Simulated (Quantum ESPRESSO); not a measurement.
**Magnetic state of MnSe from several starts**

Does MnSe prefer parallel or opposed moments, or none?

Calculated with Quantum ESPRESSO 7.5; PBE with U = 4 eV on Mn d (ortho-atomic projectors); plane waves with GBRV 1.5 PBE potentials, no spin-orbit coupling.

This is a report of a sequence of runs, with most program output left out.

The database entry behind the starting cell differs from later determinations by our own check (about 0.4 % short), so it need not match the best structure at ambient conditions.

## (1) The structure

Symmetry: Fm-3m, No. 225, cubic system. Conventional cell: a = 5.440 Å, b = 5.440 Å, c = 5.440 Å, α = 90.00°, β = 90.00°, γ = 90.00°. Nearest to Mn lie 6 Se at 2.72 Å. Se has 6 Mn at 2.72 Å nearest. Farther neighbours and most contacts between anions are not listed.

The cell comes from the Crystallography Open Database.

## (2) Run 1, typed as ferro +

The signs are those of the starting moments on the seeded atoms, the atoms that are given a moment.

Input file pw.in:

```
&CONTROL
  calculation = 'scf'
  prefix = 'pwscf'
  outdir = './tmp'
  pseudo_dir = './pseudo'
  disk_io = 'nowf'
/
&SYSTEM
  ibrav = 0
  celldm(1) = 8
  nat = 2
  ntyp = 2
  ecutwfc = 40
  ecutrho = 280
  nbnd = 19
  occupations = 'smearing'
  smearing = 'fd'
  degauss = 0.00367493
  nspin = 2
  starting_magnetization(1) = 0.3
  starting_magnetization(2) = 0
/
&ELECTRONS
  conv_thr = 4d-09
  electron_maxstep = 150
  mixing_beta = 0.3
/
ATOMIC_SPECIES
Mn     54.9380 mn_pbe_v1.5.uspp.F.UPF
Se     78.9710 se_pbe_v1.uspp.F.UPF
CELL_PARAMETERS alat
   0.0000000000000    0.6425068823728    0.6425068823728
   0.6425068823728    0.0000000000000    0.6425068823728
   0.6425068823728    0.6425068823728    0.0000000000000
ATOMIC_POSITIONS crystal
Mn      0.0000000000    0.0000000000    0.0000000000
Se      0.5000000000    0.5000000000    0.5000000000
K_POINTS automatic
8 8 8 0 0 0
HUBBARD {ortho-atomic}
U Mn-3d 4.0000
```

Started as:

```sh
$ OMP_NUM_THREADS=1 mpirun -n 4 pw.x -nk 4 -in pw.in > pw.out
```

Run time: 7.1 s. Hardware: 4 MPI ranks of Intel Xeon Platinum 8488C (Sapphire Rapids), shared host; peak memory 0.36 GiB; 28 s of CPU time.

Spin moment in the atom's sphere by atom:

| atom | spin moment in the atom's sphere (μB) |
| --- | --- |
| Mn1 | 4.57 |
| Se2 | 0.08 |

Read from the output:

| Quantity | Value |
| --- | --- |
| smearing term TS | 6.25e-4 eV |
| magnetization | 5 μB |
| absolute magnetization | 5 μB |
| final state | ferromagnetic |

## (3) Start 2: antiferro q=(0,1/2,1/2) +−

The cell is doubled to 4 atoms to hold this order. The wavevector q is in fractions of the reciprocal vectors of the crystal's primitive cell, as the cells of these inputs are built from it; moments change sign between cells as cos(2π q·R).

Input file pw.in:

```
&CONTROL
  calculation = 'scf'
  prefix = 'pwscf'
  outdir = './tmp'
  pseudo_dir = './pseudo'
  disk_io = 'nowf'
/
&SYSTEM
  ibrav = 0
  celldm(1) = 8
  nat = 4
  ntyp = 3
  ecutwfc = 40
  ecutrho = 280
  nbnd = 30
  occupations = 'smearing'
  smearing = 'fd'
  degauss = 0.00367493
  nspin = 2
  starting_magnetization(1) = 0.3
  starting_magnetization(2) = -0.3
  starting_magnetization(3) = 0
/
&ELECTRONS
  conv_thr = 8d-09
  electron_maxstep = 150
  mixing_beta = 0.3
/
ATOMIC_SPECIES
Mn1    54.9380 mn_pbe_v1.5.uspp.F.UPF
Mn2    54.9380 mn_pbe_v1.5.uspp.F.UPF
Se     78.9710 se_pbe_v1.uspp.F.UPF
CELL_PARAMETERS alat
   0.0000000000000    0.6425068823728    0.6425068823728
   1.2850137647455    0.0000000000000    1.2850137647455
   1.2850137647455    0.6425068823728    0.6425068823728
ATOMIC_POSITIONS crystal
Mn1     0.0000000000    0.0000000000    0.0000000000
Mn2     0.0000000000    0.5000000000    0.0000000000
Se      0.5000000000    0.0000000000    0.5000000000
Se      0.5000000000    0.5000000000    0.5000000000
K_POINTS automatic
8 4 8 0 0 0
HUBBARD {ortho-atomic}
U Mn1-3d 4.0000
U Mn2-3d 4.0000
```

Run time: 44 s. Hardware: 4 MPI ranks; peak memory 0.69 GiB.

Spin moment in the atom's sphere by atom:

| atom | spin moment in the atom's sphere (μB) |
| --- | --- |
| Mn1 | 4.54 |
| Mn2 | -4.54 |
| Se3 | -0.02 |
| Se4 | 0.02 |

Read from the output:

```
smearing term TS       : 6.59e-4 eV
magnetization          : 0 μB
absolute magnetization : 9.759 μB
final state            : antiferromagnetic
```

## (4) Run 3 (antiferro q=(0,0,1/2) +−)

The cell is doubled to 4 atoms to hold this order.

pw.in: that of step 3 with these lines changed.

```diff
@@ -34,11 +34,11 @@
    0.0000000000000    0.6425068823728    0.6425068823728
-   1.2850137647455    0.0000000000000    1.2850137647455
-   1.2850137647455    0.6425068823728    0.6425068823728
+   0.6425068823728    0.0000000000000    0.6425068823728
+   1.2850137647455    1.2850137647455    0.0000000000000
 ATOMIC_POSITIONS crystal
 Mn1     0.0000000000    0.0000000000    0.0000000000
-Mn2     0.0000000000    0.5000000000    0.0000000000
-Se      0.5000000000    0.0000000000    0.5000000000
-Se      0.5000000000    0.5000000000    0.5000000000
+Mn2     0.0000000000    0.0000000000    0.5000000000
+Se      0.5000000000    0.5000000000    0.2500000000
+Se      0.5000000000    0.5000000000    0.7500000000
 K_POINTS automatic
-8 4 8 0 0 0
+8 8 4 0 0 0
 HUBBARD {ortho-atomic}
```

It took 30 s on 4 MPI ranks; peak memory 0.57 GiB.

Spin moment in the atom's sphere by atom:

| atom | spin moment in the atom's sphere (μB) |
| --- | --- |
| Mn1 | 4.48 |
| Mn2 | -4.48 |
| Se3 | 0.00 |
| Se4 | 0.00 |

This step gave:

```yaml
smearing_term_ts: 1.58e-8 eV
magnetization: 0 μB
absolute_magnetization: 9.488 μB
final_state: antiferromagnetic
```

## (5) Start 4: no spin polarisation

Input file pw.in:

```
&CONTROL
  calculation = 'scf'
  prefix = 'pwscf'
  outdir = './tmp'
  pseudo_dir = './pseudo'
  disk_io = 'nowf'
/
&SYSTEM
  ibrav = 0
  celldm(1) = 8
  nat = 2
  ntyp = 2
  ecutwfc = 40
  ecutrho = 280
  nbnd = 17
  occupations = 'smearing'
  smearing = 'fd'
  degauss = 0.00367493
/
&ELECTRONS
  conv_thr = 4d-09
  electron_maxstep = 150
  mixing_beta = 0.3
/
ATOMIC_SPECIES
Mn     54.9380 mn_pbe_v1.5.uspp.F.UPF
Se     78.9710 se_pbe_v1.uspp.F.UPF
CELL_PARAMETERS alat
   0.0000000000000    0.6425068823728    0.6425068823728
   0.6425068823728    0.0000000000000    0.6425068823728
   0.6425068823728    0.6425068823728    0.0000000000000
ATOMIC_POSITIONS crystal
Mn      0.0000000000    0.0000000000    0.0000000000
Se      0.5000000000    0.5000000000    0.5000000000
K_POINTS automatic
8 8 8 0 0 0
HUBBARD {ortho-atomic}
U Mn-3d 4.0000
```

Wall time 5.7 s (4 MPI ranks); peak memory 0.33 GiB; 22 s of CPU time.

Read from the output:

| Item | Value |
| --- | --- |
| smearing term TS | 0.04945 eV |
| final state | non-magnetic (no spin polarisation) |

## (6) An input with a fault

One input was spoiled on purpose, to see how the program answers.

Input file pw.in:

```
&CONTROL
  calculation = 'scf'
  prefix = 'pwscf'
  outdir = './tmp'
  pseudo_dir = './pseudo'
  disk_io = 'nowf'
/
&SYSTEM
  ibrav = 0
  nat = 2
  ntyp = 2
  ecutwfc = 40
  ecutrho = 280
  nbnd = 16
  occupations = 'smearing'
  smearing = 'fd'
  degauss = 0.00367493
  nspin = 2
  starting_magnetization(1) = 0.3
  starting_magnetization(2) = 0
  tot_charge = 6
/
&ELECTRONS
  conv_thr = 4d-09
  electron_maxstep = 60
  mixing_beta = 0.3
/
ATOMIC_SPECIES
Mn     54.9380 mn_pbe_v1.5.uspp.F.UPF
Se     78.9710 se_pbe_v1.uspp.F.UPF
CELL_PARAMETERS angstrom
   0.0000000000    2.7200000000    2.7200000000
   2.7200000000    0.0000000000    2.7200000000
   2.7200000000    2.7200000000    0.0000000000
ATOMIC_POSITIONS crystal
Mn      0.0000000000    0.0000000000    0.0000000000
Se      0.5000000000    0.5000000000    0.5000000000
K_POINTS automatic
8 8 8 0 0 0
HUBBARD {ortho-atomic}
U Mn-3d 4.0000
```

Run time: 8.6 s. Hardware: 4 MPI ranks; peak memory 0.36 GiB.

The run converged, but its input is faulty, so its numbers are not to be trusted.

The fault in the input: a charge that the cell can't hold.

The two runs compared:

| quantity | this run | same start on sound input | difference |
| --- | --- | --- | --- |
| largest moment (μB) | 4.1137 | 4.5702 | -0.456 |
| magnetization (μB) | 4.997 | 5 | -0.00300 |
| absolute magnetization (μB) | 4.997 | 5 | -0.00300 |

The two runs differ clearly in the largest moment: 4.11 μB against 4.57 μB.

## (7) Energies of the orders

An order is kept where moments of 0.15 μB or more survive with the typed signs; meshes match where a doubled cell samples the same k points as the first cell.

Orders:

| start | final state | typed order kept | energy over the lowest (meV a seeded atom) | largest site moment (μB) | net moment (μB a cell of the first run) | mesh matched | CPU time (s) |
| --- | --- | --- | --- | --- | --- | --- | --- |
| ferro + | ferromagnetic | yes | 42.95 | 4.57 | 5 | yes | 27.67 |
| antiferro q=(0,1/2,1/2) +- | antiferromagnetic | yes | 29.44 | 4.543 | 0 | yes | 174.1 |
| antiferro q=(0,0,1/2) +- | antiferromagnetic | yes | 0 | 4.477 | 0 | yes | 119.5 |
| no spin polarisation | non-magnetic | - | 4691 | 0 | 0 | yes | 21.76 |

## (8) A Heisenberg model

E = −Σ J e·e over ordered pairs of unit vectors, so each pair counts twice. As many shells are taken as there are differences of energy, so the couplings are solved for and no residual tests the model; further shells are folded in, and shells whose pairs keep their relative signs in all orders cancel and are not probed. Couplings from the energies:

| pair | distance (Å) | neighbours an atom | J (meV) |
| --- | --- | --- | --- |
| Mn-Mn | 3.847 | 12 | -0.8449 |
| Mn-Mn | 5.44 | 6 | -2.735 |

## (9) Occupations of the corrected shells in the lowest state

Occupations of the Hubbard shells:

| block | type | shell | spin | electrons | occupation numbers |
| --- | --- | --- | --- | --- | --- |
| 1 | Mn1 | 3d | up | 4.972 | 0.991 0.991 0.997 0.997 0.997 |
| 1 | Mn1 | 3d | down | 0.3041 | 0.021 0.021 0.021 0.120 0.120 |
| 2 | Mn2 | 3d | up | 0.3041 | 0.021 0.021 0.021 0.120 0.120 |
| 2 | Mn2 | 3d | down | 4.972 | 0.991 0.991 0.997 0.997 0.997 |

## (10) What came out

| Item | Value |
| --- | --- |
| lowest state found | antiferromagnetic (from antiferro q=(0,0,1/2) +-) |
| largest site moment | 4.48 μB |
| next state with moments | antiferromagnetic, 29.4 meV a seeded atom higher |
| state without moments (under the same U) | 4691 meV a seeded atom higher |
| J of the weightiest shell (Mn-Mn, 5.44 Å; E = −Σ J e·e, ordered pairs) | -2.73 meV |

What this shows: Under a U the spinless run pays the Hubbard penalty of a partly filled shell, so its energy overstates what forming the moments gains. The largest moment changes by 2.0 % between the kept orders, as for well localised moments. Only these 4 starts were compared; other wavevectors, canted and longer-period orders were not.

[Logs and program files are shortened in this print: banners, set-up blocks, solver, clock and traceback lines can be left out without a mark of their own.]

[Logs are printed without paths, hosts, clocks, repeated set-up lines and the standing remarks that a program may print on its own settings, such as how far it seeks lower states.]

[Hosts, paths, dates, database ids (printed as entryN), source tags and the programs' standing remarks are cut or masked in the printed files.]

[Where a cell is said to come from a database of computed structures, the database is the Materials Project.]
